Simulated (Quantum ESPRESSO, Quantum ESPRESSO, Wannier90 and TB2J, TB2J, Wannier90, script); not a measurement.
**MnS: a test of exchange couplings that could not be completed**

Aim: exchange couplings of MnS from a Wannier model, and a test of them on the energies of other orders.

Program: Quantum ESPRESSO, Wannier90 and TB2J. Level of theory: PBE with U = 4 eV on Mn, plane waves, collinear spins. Results are calculated unless marked as measured.

Most raw output is cut from this account.

The database entry behind the starting cell differs from later determinations by our own check (an axis about 0.2 % short against later determinations), so it need not match the best structure at ambient conditions.

## 1. Starting point

The structure is cubic, space group Fm-3m (No. 225). The conventional cell has a = 5.209 Å, b = 5.209 Å, c = 5.209 Å, α = 90.00°, β = 90.00°, γ = 90.00°. Nearest to Mn lie 6 S at 2.60 Å. Nearest to S lie 6 Mn at 2.60 Å. Farther neighbours and most contacts between anions are not listed.

The cell is taken from the Crystallography Open Database. 

## 2. Self-consistent run

Isotropic couplings come from the two spin channels of a collinear state, so this run has no spin–orbit coupling. It also sets the energy scale for the windows.

Starting order: parallel moments.

The input, scf.in:

```
&control
  calculation = 'scf', prefix = 'w', outdir = './tmp', pseudo_dir = './pseudo'
/
&system
  ibrav = 0, nat = 2, ntyp = 2
  ecutwfc = 82
  occupations = 'smearing', smearing = 'fd', degauss = 0.003675
  nbnd = 17
  nspin = 2
  starting_magnetization(1) = 0.450
/
&electrons
  conv_thr = 1e-09, mixing_beta = 0.4, mixing_mode = 'TF', electron_maxstep = 100
/
CELL_PARAMETERS angstrom
 0.00000000 2.60450000 2.60450000
 2.60450000 0.00000000 2.60450000
 2.60450000 2.60450000 0.00000000
ATOMIC_SPECIES
 Mn 1.0 Mn.upf
 S 1.0 S.upf
ATOMIC_POSITIONS crystal
 Mn 0.00000000 0.00000000 0.00000000
 S 0.50000000 0.50000000 0.50000000
K_POINTS automatic
 5 5 5 0 0 0
HUBBARD ortho-atomic
 U Mn-3d 4.0
```

Run with:

```console
$ OMP_NUM_THREADS=1 mpirun -n 4 pw.x -nk 4 -in scf.in > scf.out
```

The job ended after 7.9 s (4 MPI ranks of Arm Neoverse V1, shared host).

Numbers from this step:

```
Fermi energy           : 10.71 eV
magnetization          : 5 μB
absolute magnetization : 5 μB
```

Spin moment in the sphere by atom:

| atom | spin moment in the sphere (μB) |
| --- | --- |
| Mn1 | 4.51 |
| S2 | 0.12 |

The run ends ferromagnetic, in the typed pattern.

## 3. Non-self-consistent run

This interface needs every point of a uniform mesh, without symmetry, and many empty states for the outer window.

The input, nscf.in:

```
&control
  calculation = 'nscf', prefix = 'w', outdir = './tmp', pseudo_dir = './pseudo', verbosity = 'low'
/
&system
  ibrav = 0, nat = 2, ntyp = 2
  ecutwfc = 82
  occupations = 'smearing', smearing = 'fd', degauss = 0.003675
  nbnd = 21
  nspin = 2
  starting_magnetization(1) = 0.450
  nosym = .true., noinv = .true.
/
&electrons
  conv_thr = 1e-09, mixing_beta = 0.4, mixing_mode = 'TF', electron_maxstep = 100, diago_full_acc = .true.
/
CELL_PARAMETERS angstrom
 0.00000000 2.60450000 2.60450000
 2.60450000 0.00000000 2.60450000
 2.60450000 2.60450000 0.00000000
ATOMIC_SPECIES
 Mn 1.0 Mn.upf
 S 1.0 S.upf
ATOMIC_POSITIONS crystal
 Mn 0.00000000 0.00000000 0.00000000
 S 0.50000000 0.50000000 0.50000000
K_POINTS crystal
125
 0.0000000000 0.0000000000 0.0000000000 0.00800000
 0.0000000000 0.0000000000 0.2000000000 0.00800000
 0.0000000000 0.0000000000 0.4000000000 0.00800000
 ... (the rest of the uniform mesh)
HUBBARD ortho-atomic
 U Mn-3d 4.0
```

Run with:

```console
$ OMP_NUM_THREADS=1 mpirun -n 4 pw.x -nk 4 -in nscf.in > nscf.out
```

It took 63 s on 4 MPI ranks.

## 4. The interface to Wannier90, spin up

Overlaps and projections are written for Wannier90; the same call with spin_component = 'down' serves the other channel.

The input, pw2wan.in:

```
&inputpp
  outdir = './tmp', prefix = 'w', seedname = 'w_up'
  write_mmn = .true., write_amn = .true., spin_component = 'up'
/
```

Run with:

```console
$ OMP_NUM_THREADS=1 mpirun -n 4 pw2wannier90.x -in pw2wan.in > pw2wannier90_up.out
```

The job ended after 14 s (4 MPI ranks).

## 5. Wannier90, spin up

Wannier90 first disentangles the subspace, then fixes the gauge.

The input, w_up.win:

```
num_wann = 10
num_bands = 17
exclude_bands = 1-4
dis_win_max = 22.35
dis_froz_max = 13.71
dis_num_iter = 200
dis_conv_tol = 1e-7
dis_mix_ratio = 0.8
num_iter = 100
conv_tol = 1e-6
conv_window = 4
num_print_cycles = 50
guiding_centres = true
write_hr = true
write_xyz = true
begin projections
f=0.000000,0.000000,0.000000:s;d
f=0.500000,0.500000,0.500000:s;p
end projections
begin unit_cell_cart
ang
 0.00000000 2.60450000 2.60450000
 2.60450000 0.00000000 2.60450000
 2.60450000 2.60450000 0.00000000
end unit_cell_cart
begin atoms_frac
Mn 0.00000000 0.00000000 0.00000000
S 0.50000000 0.50000000 0.50000000
end atoms_frac
mp_grid = 5 5 5
begin kpoints
 0.0000000000 0.0000000000 0.0000000000
 0.0000000000 0.0000000000 0.2000000000
 0.0000000000 0.0000000000 0.4000000000
 ... (the rest of the uniform mesh)
end kpoints
```

Run with:

```console
$ OMP_NUM_THREADS=1 mpirun -n 4 wannier90.x w_up > wannier90_up.out
```

Read from the output:

| Property | Result |
| --- | --- |
| gauge-invariant spread | 10.79 Å² |
| diagonal spread | 0.5018 Å² |
| off-diagonal spread | 2.162 Å² |
| total spread | 13.45 Å² |

Interpolated by postw90 (geninterp) along a path through the zone, the model misses the run's bands near the Fermi energy by 194 meV r.m.s. (431 meV at most).

## 6. Subspace and localisation, spin down

w_dn.win is the same file as w_up.win; the overlaps are those of the other spin channel.

Run with:

```console
$ OMP_NUM_THREADS=1 mpirun -n 4 wannier90.x w_dn > wannier90_dn.out
```

Numbers from this step:

* gauge-invariant spread: 12.21 Å²
* diagonal spread: 6.00e-9 Å²
* off-diagonal spread: 2.970 Å²
* total spread: 15.18 Å²

Interpolated by postw90 (geninterp) along a path through the zone, the model misses the run's bands near the Fermi energy by 74 meV r.m.s. (333 meV at most).

## 7. Couplings by TB2J

Run with:

```console
$ OMP_NUM_THREADS=1 wann2J.py --posfile POSCAR --efermi 10.7118 --kmesh 7 7 7 --elements Mn --prefix_up w_up --prefix_down w_dn --emin -15.9 --nz 60 --rcut 8 --np 1 --output_path TB2J_results > tb2j.out
```

The first shells as TB2J gives them (meV; mean, least and largest), not tested:

| pair | distance (Å) | pairs | mean | least | largest |
| --- | --- | --- | --- | --- | --- |
| Mn-Mn | 3.683 | 12 | -2.32 | -2.33 | -2.28 |
| Mn-Mn | 5.209 | 6 | -6.93 | -6.96 | -6.90 |
| Mn-Mn | 6.380 | 24 | -0.143 | -0.146 | -0.139 |

## 8. Order ferro +

The input, order.in:

```
&control
  calculation = 'scf', prefix = 'w', outdir = './tmp', pseudo_dir = './pseudo'
/
&system
  ibrav = 0, nat = 2, ntyp = 2
  ecutwfc = 82
  occupations = 'smearing', smearing = 'fd', degauss = 0.003675
  nspin = 2
  starting_magnetization(1) = 0.450
/
&electrons
  conv_thr = 1e-07, mixing_beta = 0.25, mixing_mode = 'local-TF', electron_maxstep = 100
/
CELL_PARAMETERS angstrom
 0.00000000 2.60450000 2.60450000
 2.60450000 0.00000000 2.60450000
 2.60450000 2.60450000 0.00000000
ATOMIC_SPECIES
 Mn 1.0 Mn.upf
 S 1.0 S.upf
ATOMIC_POSITIONS crystal
 Mn 0.00000000 0.00000000 0.00000000
 S 0.50000000 0.50000000 0.50000000
K_POINTS automatic
 10 10 10 0 0 0
HUBBARD ortho-atomic
 U Mn-3d 4.0
```

Run with:

```console
$ OMP_NUM_THREADS=1 mpirun -n 4 pw.x -nk 4 -in order.in > order.out
```

It took 23 s on 4 MPI ranks; 90 s of CPU time.

The run ends ferromagnetic, with a largest moment of 4.51 μB and -0.007 eV an atom from the first run.

## 9. Order antiferro q=(0,0,1/2) +−

The input, order.in:

```
&control
  calculation = 'scf', prefix = 'w', outdir = './tmp', pseudo_dir = './pseudo'
/
&system
  ibrav = 0, nat = 4, ntyp = 3
  ecutwfc = 82
  occupations = 'smearing', smearing = 'fd', degauss = 0.003675
  nspin = 2
  starting_magnetization(1) = 0.450
  starting_magnetization(2) = -0.450
/
&electrons
  conv_thr = 1e-07, mixing_beta = 0.25, mixing_mode = 'local-TF', electron_maxstep = 100
/
CELL_PARAMETERS angstrom
 0.00000000 2.60450000 2.60450000
 2.60450000 0.00000000 2.60450000
 5.20900000 5.20900000 0.00000000
ATOMIC_SPECIES
 Mn1 1.0 Mn.upf
 Mn2 1.0 Mn.upf
 S 1.0 S.upf
ATOMIC_POSITIONS crystal
 Mn1 0.00000000 0.00000000 0.00000000
 Mn2 0.00000000 0.00000000 0.50000000
 S 0.50000000 0.50000000 0.25000000
 S 0.50000000 0.50000000 0.75000000
K_POINTS automatic
 10 10 5 0 0 0
HUBBARD ortho-atomic
 U Mn1-3d 4.0
 U Mn2-3d 4.0
```

It took 2.4 min on 4 MPI ranks; 9.5 min of CPU time.

The run ends antiferromagnetic, with a largest moment of 4.43 μB and -0.035 eV an atom from the first run.

## 10. Order antiferro q=(0,1/2,1/2) +−

This run holds the same structure in another cell (b 3.683 → 7.367 Å, c 7.367 → 6.380 Å, α 60.0 → 30.0°, β 60.0 → 54.7°).

Edit order.in of step 9 so:

```diff
@@ -16,4 +16,4 @@
  0.00000000 2.60450000 2.60450000
- 2.60450000 0.00000000 2.60450000
- 5.20900000 5.20900000 0.00000000
+ 5.20900000 0.00000000 5.20900000
+ 5.20900000 2.60450000 2.60450000
 ATOMIC_SPECIES
@@ -24,7 +24,7 @@
  Mn1 0.00000000 0.00000000 0.00000000
- Mn2 0.00000000 0.00000000 0.50000000
- S 0.50000000 0.50000000 0.25000000
- S 0.50000000 0.50000000 0.75000000
+ Mn2 0.00000000 0.50000000 0.00000000
+ S 0.50000000 0.00000000 0.50000000
+ S 0.50000000 0.50000000 0.50000000
 K_POINTS automatic
- 10 10 5 0 0 0
+ 10 10 10 0 0 0
 HUBBARD ortho-atomic
```

The job ended after 12 min (4 MPI ranks).

The run ends antiferromagnetic, with a largest moment of 4.49 μB and -0.017 eV an atom from the first run.

## 11. What came out

- test of the couplings: not completed

What this shows: The Wannier model misses the run's bands near the Fermi energy by more than the limits of 50 meV r.m.s. or 400 meV, so its couplings aren't tested.

[Logs and program files are shortened in this print: banners, set-up blocks, solver, clock and traceback lines can be left out without a mark of their own.]

[Logs are printed without paths, hosts, clocks, repeated set-up lines and the standing remarks that a program may print on its own settings, such as how far it seeks lower states.]

[Hosts, paths, dates, database ids (printed as entryN), source tags and the programs' standing remarks are cut or masked in the printed files.]

[Where a cell is said to come from a database of computed structures, the database is the Materials Project.]

[Lattice constants of own cells that a recipe calls measured were typed without a cited source.]

[This study's Quantum ESPRESSO runs used version 7.5.]
